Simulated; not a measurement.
# Monolayer H-MoTe2: surface electronic structure, part 3 of 3

Wanted: the bands by layer, the work function or ionisation potential, and valence spectra of monolayer H-MoTe2.

Measurements to set the runs against:
- Band energy, valence band maximum at K minus valence band top at Gamma: 0.615 eV (ARPES (He I, 21.2 eV); pristine exfoliated monolayer, measured at 30-40 K). “Direct Measurement of the Electronic Structure and band gap nature of atomic-layer-thick 2H-MoTe2”, 2020, arxiv:2001.05894.
- Spin–orbit splitting, valence band spin splitting at K: 212 meV (ARPES, Gaussian fit of EDC; pristine exfoliated monolayer, measured at 30-40 K). “Direct Measurement of the Electronic Structure and band gap nature of atomic-layer-thick 2H-MoTe2”, 2020, arxiv:2001.05894.

DFT, PBEsol, plane-wave PAW, default files, scalar-relativistic (the session's first sound run).

So far, gap on the k-mesh (eV): step 2 (the crystal that the slab is cut from) 0.737.

### 5. With spin–orbit coupling

This step: DFT, PBEsol, plane-wave PAW, default files, with spin-orbit coupling.

Spin–orbit coupling splits and shifts levels of heavy atoms, so the bands are solved again with spinors.

Contents of input.yaml:

```yaml
crystal:
  lattice:
    - [3.5182000002, 0.0, 0.0]
    - [-1.7591000001, 3.0468505758, 0.0]
    - [0.0, 0.0, 18.6051888]
  atoms:
    - { symbol: Te, position: [0.6666666667, 0.3333333333, 0.5961225201] }
    - { symbol: Mo, position: [0.3333333333, 0.6666666667, 0.5] }
    - { symbol: Te, position: [0.6666666667, 0.3333333333, 0.4038774799] }
kpoints:
  mp_grid: { grid: [12, 12, 1] }
  band_path:
    path:
      - [0.3333333333333, 0.3333333333333, 0.0]
      - [0.0, 0.0, 0.0]
      - [0.5, 0.0, 0.0]
      - [0.3333333333333, 0.3333333333333, 0.0]
    npoints: 20
scf:
  occupations: { method: fermi_dirac, width: 0.02 }
  n_extra_bands: 16
hamiltonian:
  xc: pbesol
  pseudopotentials: { kind: paw_fr }
output:
  forces: true
  write_potential: true
  volumetric_format: []
  fatbands: true
magnetization:
  noncollinear: true
  spin_orbit: true
```

On the command line:

```
$ dft run input.yaml --threads 4 --pin off --max-ram 10240MiB --backend cpu --events-out ev --progress --plain --runs-dir out
```

Numbers of over 12 decimals in the logs are rounded to 6 here.

Output:

```text
[...]
non-collinear run that drives no moment, with spin-orbit: no starting moment large enough to seed its density (crystal.atoms[].spin), no starting occupations that ask for one, no magnetisation constraint and no magnetic field, so the semilocal B_xc is pinned to zero
Crystal: 3 atoms, lattice volume = 199.437 Å³
Basis set: ecut = 420 eV, 3873 PW (Γ), exchange–correlation on 48×48×250 points (8 copies of the dense FFT grid, shifted against one another)
Bands: 62, of which v1, the nominal top of the filled ones, is band 46 counted from 1 (45 counted from 0)
Symmetry: 12 space group operations + 12 with time reversal
[...]
k-points: 19 of 144 (time reversal used)
Projection manifold: j_resolved (fully-relativistic pseudo-atomic orbitals)
[...]
SCF iter   1: F=—  HF=-18708.468030 eV  |F-HF|=—  |Δ(HF+E_count)|=         —  Δρ=3.12e-2  dr2=2.62e0  dr2_m=0.00e0 (ungated)  ethr=3.10e-3  |M|=0.00e0 ∫|m|=0.00e0 μB  |m|>n=0.0e0 m-floor=0.0e0 τ_xc=0.0e0  β_m=0.30  ⟨swp⟩=10.8  Hψ=6966  notcnv=0  defer=29
[...]
spin=Noncollinear: Resta preconditioning applied to the charge; magnetization (m_x, m_y, m_z) channels mix plain (no charge-response kernel on spin).
SCF iter   2: F=—  HF=-18707.934013 eV  |F-HF|=—  |Δ(HF+E_count)|=   5.34e-1  Δρ=1.39e-2  dr2=8.71e-1  dr2_m=0.00e0 (ungated)  ethr=3.10e-3  |M|=0.00e0 ∫|m|=0.00e0 μB  |m|>n=0.0e0 m-floor=0.0e0 τ_xc=0.0e0  β_m=0.36  ⟨swp⟩=2.3  Hψ=1746  notcnv=0  defer=162
[...]
SCF iter   9: F=-18707.715724 eV  HF=-18707.715724 eV  |F-HF|=5.64e-9  |Δ(HF+E_count)|=   5.48e-9  Δρ=1.51e-6  dr2=6.37e-9  dr2_m=0.00e0 (ungated)  ethr=2.17e-10  |M|=0.00e0 ∫|m|=0.00e0 μB  |m|>n=0.0e0 m-floor=0.0e0 τ_xc=0.0e0  ⟨swp⟩=20.7  Hψ=10534  notcnv=0
SCF 1 converged in 9 iterations: F = -18707.715724 eV  dr2 = 6.37e-9
[...]
SCF converged after 9 iterations
Magnetization: |M| = 0.0000 μB,  M = (+0.0000, +0.0000, +0.0000) μB
Absolute magnetization: 0.0000 μB (∫|m|)
  site 0: m = (+0.0000, +0.0000, +0.0000) μB, |m| = 0.0000 μB  (R = 1.12 Å)
  site 1: m = (+0.0000, +0.0000, +0.0000) μB, |m| = 0.0000 μB  (R = 1.12 Å)
  site 2: m = (+0.0000, +0.0000, +0.0000) μB, |m| = 0.0000 μB  (R = 1.12 Å)
Free energy (F): -18707.715724 eV
[...]
Internal energy: -18707.715724 eV  (E = F + TS)
E sigma→0 (E₀):  -18707.715724 eV
Fermi energy:    2.089388 eV
[...]
--- Forces (eV/Å), atoms counted from 1 ---
  atom   1  Te    -0.00000000     0.00000000     0.07520402
  atom   2  Mo     0.00000000    -0.00000000     0.00000000
  atom   3  Te     0.00000000     0.00000000    -0.07520402
  max |Σ_I F_I| component: 2.31e-18 eV/Å
--- Band table (eV; the first three rows and the last of 19) ---
  k-point 0: bands = [... 42 lower, 0.7224, 0.7224, 1.0541, 1.0541, 4.3296, 4.3296, 4.6696, 4.6696, ... 12 higher]
  k-point 1: bands = [... 42 lower, 0.7381, 0.7381, 1.0493, 1.0493, 4.1309, 4.1309, 4.2823, 4.2823, ... 12 higher]
  k-point 2: bands = [... 42 lower, 0.6883, 0.6883, 0.9693, 0.9693, 3.4972, 3.4972, 3.7246, 3.7246, ... 12 higher]
  k-point 18: bands = [... 42 lower, -0.2490, -0.2226, 1.3744, 1.5942, 2.5875, 2.6240, 3.3797, 3.4443, ... 12 higher]
```

Elapsed: 78 s, on 4 threads of Arm Neoverse V2, shared host; peak memory 1.3 GiB.

This step gave:

```
free energy                                                         : -18707.7157 eV
Fermi energy                                                        : 2.089 eV
gap on the k-mesh                                                   : 0.9933 eV
gap on the path                                                     : 0.9933 eV
least direct gap on the path                                        : 0.9933 eV
valence top on path                                                 : 0 eV
ionisation potential, upper face                                    : 4.835 eV
upper vacuum level less the lowest empty level (Kohn–Sham affinity) : 3.842 eV
ionisation potential, lower face                                    : 4.835 eV
```

The electronic bands at the labelled points (eV, zero at the valence-band maximum; v1 is the highest filled band, c1 the lowest empty one):

```tsv
point	v4	v3	v2	v1	c1	c2	c3	c4
K	-1.84	-1.82	-0.22	0.00	0.99	1.03	1.79	1.85
halfway	-1.14	-0.77	-0.66	-0.59	1.20	1.29	1.73	1.83
Γ	-0.87	-0.87	-0.54	-0.54	2.73	2.73	3.08	3.08
halfway	-1.04	-1.04	-0.87	-0.87	1.45	1.45	2.09	2.09
M	-0.87	-0.87	-0.36	-0.36	1.35	1.35	1.70	1.70
halfway	-1.67	-1.67	-0.39	-0.21	1.32	1.33	1.91	2.02
K	-1.84	-1.82	-0.22	0.00	0.99	1.03	1.79	1.85
```

Side by side:

```tsv
quantity	this run	base run	difference
ionisation potential, upper face (eV)	4.8355	4.9694	-0.134
upper vacuum level less the lowest empty level (Kohn–Sham affinity) (eV)	3.8422	3.8402	0.00200
gap on the k-mesh (eV)	0.99330	1.1291	-0.136
```

The two runs differ clearly in the gap on the k-mesh: 0.993 eV against 1.13 eV.

### 6. What came out

```json
{
 "ionisation potential": "4.97 eV",
 "electron affinity (Kohn–Sham)": "3.84 eV"
}
```

The valence top of monolayer H-MoTe2 lies 4.97 eV below the vacuum and the lowest empty level 3.84 eV without spin–orbit coupling (4.84 and 3.84 eV with it). The gap on the path is direct at K; with spin–orbit coupling it is direct at K, 0.99 eV. The scalar-relativistic gap is 0.39 eV wider than in the crystal as given, the usual direction, since the bands that disperse along the stacking narrow in few sheets; relaxation of the sheet may add to it. At 21.2 eV the valence spectrum has its highest listed peaks within 10.8 eV at 0.6 eV (Mo 4d), 1.3 eV (Mo 4d), 2.3 eV (Mo 4d), 2.7 eV (Mo 4d) and 3.3 eV (Mo 4d). At 1486.7 eV the valence spectrum has its highest listed peaks within 13 eV at 0.6 eV (Mo 4d), 1.4 eV (mixed, Te 5p leading), 3.3 eV (Te 5p), 4.5 eV (Te 5p) and 10.6 eV (Te 5s). The shell named is the one with most of the intensity, cross sections included, not always the one with most states there. In the main run, from 1486.7 eV towards hard X-rays the Te 5s share grows by 19 points, as its cross section falls more slowly with photon energy than those of the shells it gains on. With spin-orbit coupling on, the ionisation potential moves from 4.97 to 4.84 eV. Against experiment, the valence top at K less that at Γ, with spin–orbit coupling, is 0.54 eV here and 0.61 eV measured (“Direct Measurement of the Electronic Structure and band gap nature of atomic-layer-thick 2H-MoTe2”, 2020, arxiv:2001.05894), 0.07 eV lower in the calculation. Against experiment, the spin–orbit splitting of the valence top at K is 0.22 eV here and 0.21 eV measured (“Direct Measurement of the Electronic Structure and band gap nature of atomic-layer-thick 2H-MoTe2”, 2020, arxiv:2001.05894), alike to 0.05 eV. The in-plane lattice is the parent's, not this functional's own, and band edges are sensitive to such strain. The affinity uses the Kohn–Sham gap, which is too small, so the true affinity is lower and the true ionisation potential usually higher.

[Logs are printed without paths, hosts, clocks, repeated set-up lines and the standing remarks that a program may print on its own settings, such as how far it seeks lower states.]

[Hosts, paths, dates, database ids (printed as entryN), source tags and the programs' standing remarks are cut or masked in the printed files.]

[Maps of the electrostatic potential energy from the program leave out the sawtooth potential of an applied field or a dipole correction, so their vacuum need not be flat; work functions include it.]
